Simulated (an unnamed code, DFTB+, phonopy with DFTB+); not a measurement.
# ZnCdS2 (P-4m2): cheap methods against DFT phonons, part 2 of 4

What does a cheap method lose on the vibrations of ZnCdS2 (P-4m2)?

unnamed code; DFT LDA, scalar-relativistic, plane waves, PAW (first level; the others are named where they enter).

So far. Step 2 (A first look): A gap of 1.2 eV opens on this mesh, so the crystal is taken as an insulator; the start stands at -3.9 GPa. Step 4 (Tight relaxation): The pressure is down to 0.002 GPa, small enough for phonons.

## 5. Reference phonons by linear response

Linear response needs no supercell and no finite shift, so it serves as the reference. The response to a field is asked too, for the Born charges and infrared strengths. Its interpolated bands hold the LO-TO term, so only solved modes are compared with the displaced cells.

input.yaml reads:

```yaml
crystal:
  lattice:
    - [3.8828895694, 0.0, 0.0]
    - [0.0, 3.8828895694, 0.0]
    - [0.0, 0.0, 5.5896413569]
  atoms:
    - { symbol: Zn, position: [0.0, 0.0, 0.5] }
    - { symbol: Cd, position: [0.5, 0.5, 0.0] }
    - { symbol: S, position: [0.5, 0.0, 0.2755623066] }
    - { symbol: S, position: [0.0, 0.5, 0.7244376934] }
kpoints:
  mp_grid: { grid: [9, 9, 4] }
hamiltonian:
  xc: lda
scf:
  occupations: { method: fixed }
output:
  eigenvalues: true
phonons:
  method: dfpt
  dielectric: true
  rigid_motions: translations
  qmesh: [3, 3, 2]
  temperatures: { t_max: 1000, t_step: 50 }
  qpath:
    path:
      - [[0.0, 0.0, 0.0], [0.0, 0.5, 0.0], [0.5, 0.5, 0.0], [0.0, 0.0, 0.0], [0.0, 0.0, 0.5], [0.0, 0.5, 0.5], [0.5, 0.5, 0.5], [0.0, 0.0, 0.5]]
      - [[0.0, 0.5, 0.0], [0.0, 0.5, 0.5]]
      - [[0.5, 0.5, 0.0], [0.5, 0.5, 0.5]]
    npoints: 12
```

Command:

```console
dft run input.yaml --threads 2 --pin off --max-ram 5120MiB --backend cpu --events-out ev --progress --plain --runs-dir out
```

Numbers of over 12 decimals in the logs are rounded to 6 here.

Log:

```text
Warning: phonons: the dynamical matrix that this run interpolates holds no multipole term above the dipole-dipole one, and a site of this crystal is no centre of inversion, so its interpolated transverse optical and acoustic branches and sound speeds can stay off near Gamma, and the density of states and the thermodynamics with them. What a run solves at a wave vector of phonons.qpoints, Gamma apart, where the deck admits one, is free of this, and under fd what a larger phonons.supercell samples
[...]
Crystal: 4 atoms, lattice volume = 84.274 Å³
Basis set: ecut = 420 eV, 1675 PW (Γ), exchange–correlation on 54×54×80 points (8 copies of the dense FFT grid, shifted against one another)
Bands: 27, of which v1, the nominal top of the filled ones, is band 22 counted from 1 (21 counted from 0)
Symmetry: 8 space group operations
k-points: 163 of 324 (irreducible under 1 space group operation, time reversal used)
[...]
SCF iter   1: F=—  HF=-13106.037036 eV  |F-HF|=—  |Δ(HF+E_count)|=         —  Δρ=7.94e-3  dr2=4.98e-2  ethr=1.77e-3  ⟨swp⟩=4.9  Hψ=15972  notcnv=0  defer=483
[...]
SCF iter  10: F=-13106.021104 eV  HF=-13106.021104 eV  |F-HF|=3.64e-12  |Δ(HF+E_count)|=  4.18e-11  Δρ=1.42e-7  dr2=2.09e-11  ethr=1.00e-12  ⟨swp⟩=11.0  Hψ=25720  notcnv=0
SCF 1 converged in 10 iterations: F = -13106.021104 eV  dr2 = 2.09e-11
[...]
NSCF: frozen V_eff on 6 k-points
DFPT response loops at Γ: preconditioner auto → Resta (q_TF=auto, 2.448 Å⁻¹)  ε∞=6.7 (no band partly filled); β = 1.00, the filter's whole step (`scf.mixing.beta` (0.50) is not read by the response loops at its default; to damp them type it under 1.00, their step now; it binds the ground state too); Broyden in place of MSR1
── the response to a field inside a basis, on 14×14×6 k-points: an SCF that follows is theirs, and a resumed run solves both again ──
Bands: 23, of which v1, the nominal top of the filled ones, is band 22 counted from 1 (21 counted from 0)
k-points: 84
[...]
Eigensolver: Dense (84 Hₖ)
SCF iter   1: F=—  HF=-13106.012583 eV  |F-HF|=—  |Δ(HF+E_count)|=         —  Δρ=1.94e-4  dr2=6.35e-6  ethr=1.00e-1
[...]
SCF iter   4: F=-13106.012584 eV  HF=-13106.012584 eV  |F-HF|=8.91e-9  |Δ(HF+E_count)|=   7.54e-7  Δρ=6.17e-6  dr2=2.24e-8  ethr=1.54e-9
SCF 1 converged in 4 iterations: F = -13106.012584 eV  dr2 = 2.24e-8
[...]
WARN: field response: ε∞ stands inside a basis, on 14×14×6 points; the force constants stand on the 9×9×4 k-mesh, whose period is 9.35 times the interband length at k = (0.0000, 0.0000, 0.0000), direct gap 1.356 eV, under 14: take them and everything formed from them as unconverged, and compare with a denser kpoints.mp_grid
[...]
DFPT response loops at q = (0, 0, -0.5) (fractional): preconditioner auto → Resta (q_TF=auto, 2.448 Å⁻¹)  ε∞=6.7 (no band partly filled); β = 1.00, the filter's whole step (`scf.mixing.beta` (0.50) is not read by the response loops at its default; to damp them type it under 1.00, their step now; it binds the ground state too); Broyden in place of MSR1
[...]
SCF converged after 10 iterations
Free energy (F): -13106.021104 eV
[...]
Internal energy: -13106.021104 eV  (E = F + TS)
E sigma→0 (E₀):  -13106.021104 eV
Fermi energy:    6.952329 eV
[...]
--- Band table (eV; the first three rows and the last of 163) ---
  k-point 0: bands = [... 18 lower, 4.6290, 6.7580, 6.9523, 6.9523, 8.3085, 10.2366, 10.9652, 13.2168, ... 1 higher]
  k-point 1: bands = [... 18 lower, 4.8927, 5.7002, 6.5628, 6.5628, 9.4901, 10.4396, 11.0942, 12.5680, ... 1 higher]
  k-point 2: bands = [... 18 lower, 5.3651, 5.3651, 5.9774, 5.9774, 10.6931, 10.7653, 11.3621, 11.5210, ... 1 higher]
  k-point 162: bands = [... 18 lower, 4.8469, 5.3196, 5.5867, 6.0019, 10.6176, 11.0654, 12.5038, 13.1633, ... 1 higher]
--- Phonons (Γ-DFPT): 7 representative perturbations + reference, on 163 of 324 k-points (Σ response iterations 23) ---
  k mesh reduced under 1 symmetry operation, with k and −k counted as one. Each operation leaves every solved perturbation unchanged. A smaller set is not considered because the run solves the response to a homogeneous field
  ASR residual: 6.699e-5 → 0.000e0 eV/Å²; symmetrization residual: 3.709e-5 eV/Å²
  ASR residual per site (eV/Å²): 3.45e-5 6.70e-5 1.50e-5 1.50e-5
  Γ frequencies (cm⁻¹): 0.00 0.00 0.00 69.93 69.93 184.40 259.75 259.75 271.93 303.62 303.62 316.38
  ε∞ (high-frequency dielectric tensor):
        6.388902     0.000000     0.000000
        0.000000     6.388902     0.000000
        0.000000     0.000000     6.461301
  ε⁰ (static dielectric tensor: ions relaxed, cell fixed):
        9.475248     0.000000     0.000000
        0.000000     9.475248    -0.000000
        0.000000    -0.000000     9.246094
  ε⁰ − ε∞ (ionic part):
        3.086347     0.000000     0.000000
        0.000000     3.086347    -0.000000
        0.000000    -0.000000     2.784793
  softest optical mode at Γ: 69.93 cm⁻¹; the repairs (sum rule, projections) moved no ω² at Γ by more than (1.98 cm⁻¹)²
  Born effective charges Z* (e; rows j = field, columns β = displacement):
    site 0:
         2.05842    0.00000    0.00000
         0.00000    2.05842    0.00000
        -0.00000    0.00000    1.81062
    site 1:
         2.00019    0.00000    0.00000
         0.00000    2.00019    0.00000
         0.00000    0.00000    2.22583
    site 2:
        -2.12743    0.00000   -0.00000
         0.00000   -1.93117    0.00000
        -0.00000    0.00000   -2.01822
    site 3:
        -1.93117    0.00000    0.00000
         0.00000   -2.12743    0.00000
         0.00000    0.00000   -2.01822
  Z* charge neutrality: 1.083e-3 e pre-enforcement
  solved inside a basis spanned on kpoints, on 14×14×6 k-points transformed towards the longest dipole: ε∞ is read to err by 2.8e-2, Z* by 2.4e-2 e (field_mesh: kpoints solves on kpoints); Z* is corrected for what the basis lacks
  optical modes at Γ without the LO–TO term, one row a degenerate level:
      ω (cm⁻¹)  modes    IR ((D/Å)²/amu)
         69.93      2             0.0276
        184.40      1             0.0857
        259.75      2            14.9542
        271.93      1             7.9502
        303.62      2             1.5320
        316.38      1             0.0000
  optical modes at Γ + LO–TO along q̂ = [1.0000, 0.0000, 0.0000]:
      ω (cm⁻¹)  modes    IR ((D/Å)²/amu)
         69.93      1             0.0138
         70.19      1             0.0061
        184.40      1             0.0857
        259.75      1             7.4771
        271.93      1             7.9502
        294.33      1             1.4092
        303.62      1             0.7660
        316.38      1             0.0000
        325.11      1             6.8417
  optical modes at Γ + LO–TO along q̂ = [0.0000, 1.0000, 0.0000]:
      ω (cm⁻¹)  modes    IR ((D/Å)²/amu)
         69.93      1             0.0138
         70.19      1             0.0061
        184.40      1             0.0857
        259.75      1             7.4771
        271.93      1             7.9502
        294.33      1             1.4092
        303.62      1             0.7660
        316.38      1             0.0000
        325.11      1             6.8417
  optical modes at Γ + LO–TO along q̂ = [0.0000, 0.0000, 1.0000]:
      ω (cm⁻¹)  modes    IR ((D/Å)²/amu)
         69.93      2             0.0276
        184.91      1             0.0269
        259.75      2            14.9542
        303.62      2             1.5320
        316.38      1             0.0000
        324.40      1             8.0090
--- Phonons (arbitrary-q DFPT): 6 irreducible q on the 3×3×2 mesh ---
  q = [0.0000, 0.0000, 0.0000] (star 1, of the zone-centre solve; hermiticity 5.46e-6, symmetrization 1.70e-6): -0.00 -0.00 0.00 69.93 69.93 184.40 259.75 259.75 271.93 303.62 303.62 316.38
  q = [0.0000, 0.0000, -0.5000] (star 1, 7 solved perturbations in 465 linear systems a pass and spin channel, the states on 75 of 324 k-point pairs; hermiticity 4.03e-6, symmetrization 2.29e-13): 50.94 50.94 70.59 70.59 114.35 139.70 273.04 273.04 294.09 294.09 320.91 323.63
  q = [0.0000, 0.3333, 0.0000] (star 4, 12 solved perturbations on 135 of 324 k-point pairs; hermiticity 2.22e-6, symmetrization 6.52e-11): 44.01 68.22 70.37 88.45 128.00 168.12 267.59 285.89 294.73 302.86 319.90 327.30
[...]
sum rule: each row above includes the acoustic sum rule's correction from the zone centre's row sums; it moved no ω² by more than (0.40 cm⁻¹)²
  mesh force constants: q→R imaginary residual 1.24e-16; ASR residual 6.699e-5 → 0.000e0 eV/Å²; symmetrization residual 7.105e-15 eV/Å²
  interpolated dispersion: 112 rows × 12 modes
  density of states and harmonic sums: on the 18×18×12 q-mesh, interpolated from the force constants of a 3×3×2 supercell (with the dipole–dipole term)
  largest difference from the sums on the solved wave vectors: F 4.31e-2 eV, S 5.74e-5 and C_V 1.43e-5 eV/K
  zero-point energy: 0.148127 eV/cell   skipped modes (ω ≤ 0): 3   left out of the sums: 6.43e-5 of the cell's modes: C_V's classical limit lies that fraction below 3 k_B per atom; for a crystal, a wire or a layer, F and S can be off by more, and a phonons.interpolated_qmesh denser along its periods is the remedy for the sampling
```

Wall time 5.5 min (2 threads of AMD EPYC 9R45, shared host); peak memory 1.8 GiB.

Numbers from this step:

- sum-rule residual before enforcement: 6.70e-5 eV/Å²
- miss of the charge sum rule: 0.001083 e
- estimated error of the dielectric tensor: 0.02785
- estimated error of the Born charges: 0.02350 e
- lowest frequency on the path: -1.946 cm⁻¹
- share of modes beyond 3i cm⁻¹ on the dense interpolated mesh: 0
- mean frequency: 199.1 cm⁻¹
- Debye temperature (second moment): 420 K
- logarithmic mean frequency: 162.2 cm⁻¹
- highest optical zone-centre mode (no LO-TO term): 316.4 cm⁻¹
- lowest optical zone-centre mode: 69.93 cm⁻¹
- mean high-frequency dielectric constant: 6.413
- largest Born charge in size (third of the trace): 2.075 e
- mean static dielectric constant: 9.399

Frequencies (cm⁻¹) at each irreducible wavevector; negative means imaginary. Frequencies by wavevector:

```tsv
q (fractions)	star	mode 1	mode 2	mode 3	mode 4	mode 10	mode 11	mode 12
0 0 0	1	0	0	0	69.93	303.6	303.6	316.4
0 0 -0.5	1	50.94	50.94	70.59	70.59	294.1	320.9	323.6
0 0.3333 0	4	44.01	68.22	70.37	88.45	302.9	319.9	327.3
0 0.3333 -0.5	4	47.2	56.06	65.65	65.73	290.7	320.8	327.8
0.3333 0.3333 0	4	60.98	65.91	75.61	99.54	310.1	314.2	323
0.3333 0.3333 -0.5	4	65.09	67.88	84.72	103.8	305.5	323.1	325.8
```

No LO-TO term; unit eigenvectors of the mass-weighted matrix. The modes at Γ (shares of kinetic energy by element, %):

```tsv
mode	frequency (cm⁻¹)	Zn %	Cd %	S %
1	0.0	27	46	27
2	0.0	27	46	27
3	0.0	27	46	27
4	69.9	45	38	17
5	69.9	45	38	17
6	184.4	52	45	3
7	259.8	12	13	75
8	259.8	12	13	75
9	271.9	21	8	71
10	303.6	15	3	82
11	303.6	15	3	82
12	316.4	0	0	100
```

Displacements in mode 5 (69.9 cm⁻¹), the largest set to 1:
```
Zn1  0.00  1.00  0.00
Cd2  0.00 -0.70  0.00
S3   0.00 -0.37  0.00
S4   0.00  0.78  0.00
```

Displacements in mode 12 (316.4 cm⁻¹), the largest set to 1:
```
Zn1  0.00  0.00  0.00
Cd2  0.00  0.00  0.00
S3   0.00  0.00 -1.00
S4   0.00  0.00  1.00
```

Transverse modes. Infrared lines, with heights relative to the strongest:

```tsv
position (cm⁻¹)	label	IR intensity ((D/Å)²/amu), degenerate modes summed, relative
70	E	0.2
184	B2	0.6
260	E	100
272	B2	53
304	E	10
316	A1	0.0
```

The lowest mode on the 3×3×2 mesh, acoustic ones at Γ apart, lies at 44 cm⁻¹.

## 6. Relaxing the atoms, DFTB+ GFN1-xTB

The cell is kept, and the atoms are brought to rest at this level, so that the force constants belong to its own geometry. Extended tight binding keeps a minimal basis and fitted matrix elements, to save cost against DFT; its parameters were fitted to molecules.

This step: GFN1-xTB tight binding, periodic (DFTB+ 25.1).

relax.py reads:

```python
import os
import numpy as np
from ase.io import read, write
from ase.units import Rydberg
from ase.calculators.dftb import Dftb
from ase.constraints import FixSymmetry
from ase.optimize import BFGS

def calculator(label):
    return Dftb(label=label, directory=label, kpts={'size': (8, 8, 4), 'gamma': True}, Hamiltonian_='xTB', Hamiltonian_Method='GFN1-xTB', Hamiltonian_SCCTolerance=1e-8, Hamiltonian_MaxSCCIterations=200, Hamiltonian_Filling='Fermi { Temperature [K] = 300 }', Hamiltonian_Mixer='Broyden { MixingParameter = 0.1 }')

atoms = read('POSCAR')
atoms.set_constraint(FixSymmetry(atoms))
atoms.calc = calculator('relax')
opt = BFGS(atoms, trajectory='relax.traj')
if not opt.run(fmax=0.002, steps=60):
    raise RuntimeError('relaxation not converged')
print('cell', atoms.cell.cellpar().round(4), 'volume per atom', round(atoms.get_volume() / len(atoms), 4))
atoms.set_constraint()
if not os.environ.get('OMPI_COMM_WORLD_RANK', '0').strip('0'):
    write('POSCAR_relaxed', atoms, format='vasp', direct=True, parallel=False)
```

POSCAR reads:

```
Zn Cd S 
 1.0000000000000000
     3.8828895693904655    0.0000000000000000    0.0000000000000000
     0.0000000000000000    3.8828895693904655    0.0000000000000000
     0.0000000000000000    0.0000000000000000    5.5896413569025798
 Zn  Cd  S  
   1   1   2
Direct
  0.0000000000000000  0.0000000000000000  0.5000000000000000
  0.4999999999999999  0.4999999999999999  0.0000000000000000
  0.4999999999999999  0.0000000000000000  0.2755623065682073
 -0.0000000000000000  0.4999999999999999  0.7244376934317924
```

Command:

```console
OMP_NUM_THREADS=2 python relax.py
```

Log:

```text
[clock times left out]
Step          Energy          fmax
BFGS:    0     -250.735094        0.218653
BFGS:    1     -250.736369        0.189986
BFGS:    2     -250.740286        0.000690
cell [ 3.8829  3.8829  5.5896 90.     90.     90.    ] volume per atom 21.0685
```

Step by step:

```tsv
step	energy less that of the first step (eV)	largest force (eV/Å)
1	0.0000	0.2187
2	-0.0013	0.1900
3	-0.0052	0.0007
```

The atoms that moved most (Å):

```tsv
atom	dx	dy	dz	length
S4	0.000	0.000	0.024	0.024
S3	0.000	0.000	-0.024	0.024
```

Final coordinates:

```xyz
4
Lattice="3.8829 0.0000 0.0000 0.0000 3.8829 0.0000 0.0000 0.0000 5.5896" Properties=species:S:1:pos:R:3 pbc="T T T"
Zn    0.0000    0.0000    2.7948
Cd    1.9414    1.9414    0.0000
S     1.9414    0.0000    1.5165
S     0.0000    1.9414    4.0732
```

The free energy falls by 1.3 meV an atom, and the optimiser's largest gradient ends at 6.9e-4 eV/Å.

## 7. Displaced cells, DFTB+ GFN1-xTB

Moving one atom of a 3×3×2 supercell by 0.01 Å and reading all forces gives a row of force constants; symmetry keeps the number of cells small.

forces.py reads:

```python
import os
import numpy as np
from ase.io import read, write
from ase.units import Rydberg
from ase.calculators.dftb import Dftb
from glob import glob

def calculator(label):
    return Dftb(label=label, directory=label, kpts={'size': (3, 3, 2), 'gamma': True}, Hamiltonian_='xTB', Hamiltonian_Method='GFN1-xTB', Hamiltonian_SCCTolerance=1e-8, Hamiltonian_MaxSCCIterations=200, Hamiltonian_Filling='Fermi { Temperature [K] = 300 }', Hamiltonian_Mixer='Broyden { MixingParameter = 0.1 }')

forces = []
for name in sorted(glob('POSCAR-*')):
    atoms = read(name, format='vasp')
    atoms.calc = calculator(name.replace('POSCAR', 'disp'))
    forces.append(atoms.get_forces())
    print(name, 'energy', round(atoms.get_potential_energy(), 6), 'eV  largest force', round(float(abs(forces[-1]).max()), 5), 'eV/A', flush=True)
np.save('forces.npy', np.array(forces))
```

POSCAR reads:

```
Zn Cd S 
 1.0000000000000000
     3.8828895999999999    0.0000000000000000    0.0000000000000000
     0.0000000000000000    3.8828895999999999    0.0000000000000000
     0.0000000000000000    0.0000000000000000    5.5896413999999988
 Zn  Cd  S  
   1   1   2
Direct
  0.0000000000000000  0.0000000000000000  0.4999999999999999
  0.5000000000000000  0.5000000000000000  0.0000000000000000
  0.5000000000000000  0.0000000000000000  0.2713000000000000
  0.0000000000000000  0.5000000000000000  0.7287000000000000
```

displace.py reads:

```python
import phonopy
from phonopy.interface.calculator import read_crystal_structure, write_supercells_with_displacements
cell, info = read_crystal_structure('POSCAR', interface_mode='vasp')
ph = phonopy.Phonopy(cell, supercell_matrix=[3, 3, 2], primitive_matrix='P')
ph.generate_displacements(distance=0.01)
write_supercells_with_displacements('vasp', ph.supercell, ph.supercells_with_displacements)
ph.save('phonopy_disp.yaml')
print(len(ph.supercells_with_displacements), 'displaced supercells of', len(ph.supercell), 'atoms')
```

Command:

```console
python displace.py
OMP_NUM_THREADS=2 python forces.py
```

Log:

```text
POSCAR-001 energy -4513.334077 eV  largest force 0.04308 eV/A
POSCAR-002 energy -4513.334069 eV  largest force 0.04527 eV/A
POSCAR-003 energy -4513.334052 eV  largest force 0.04681 eV/A
POSCAR-004 energy -4513.334043 eV  largest force 0.048 eV/A
POSCAR-005 energy -4513.334008 eV  largest force 0.04248 eV/A
POSCAR-006 energy -4513.334 eV  largest force 0.04234 eV/A
```

The largest force components lie between 0.042 and 0.048 eV/Å.

(Continued in part 3 of 4.)

[Host names and launcher messages were left out of these logs when they were recorded.]

[Logs are printed without paths, hosts, clocks, repeated set-up lines and the standing remarks that a program may print on its own settings, such as how far it seeks lower states.]

[Hosts, paths, dates, database ids (printed as entryN), source tags and the programs' standing remarks are cut or masked in the printed files.]
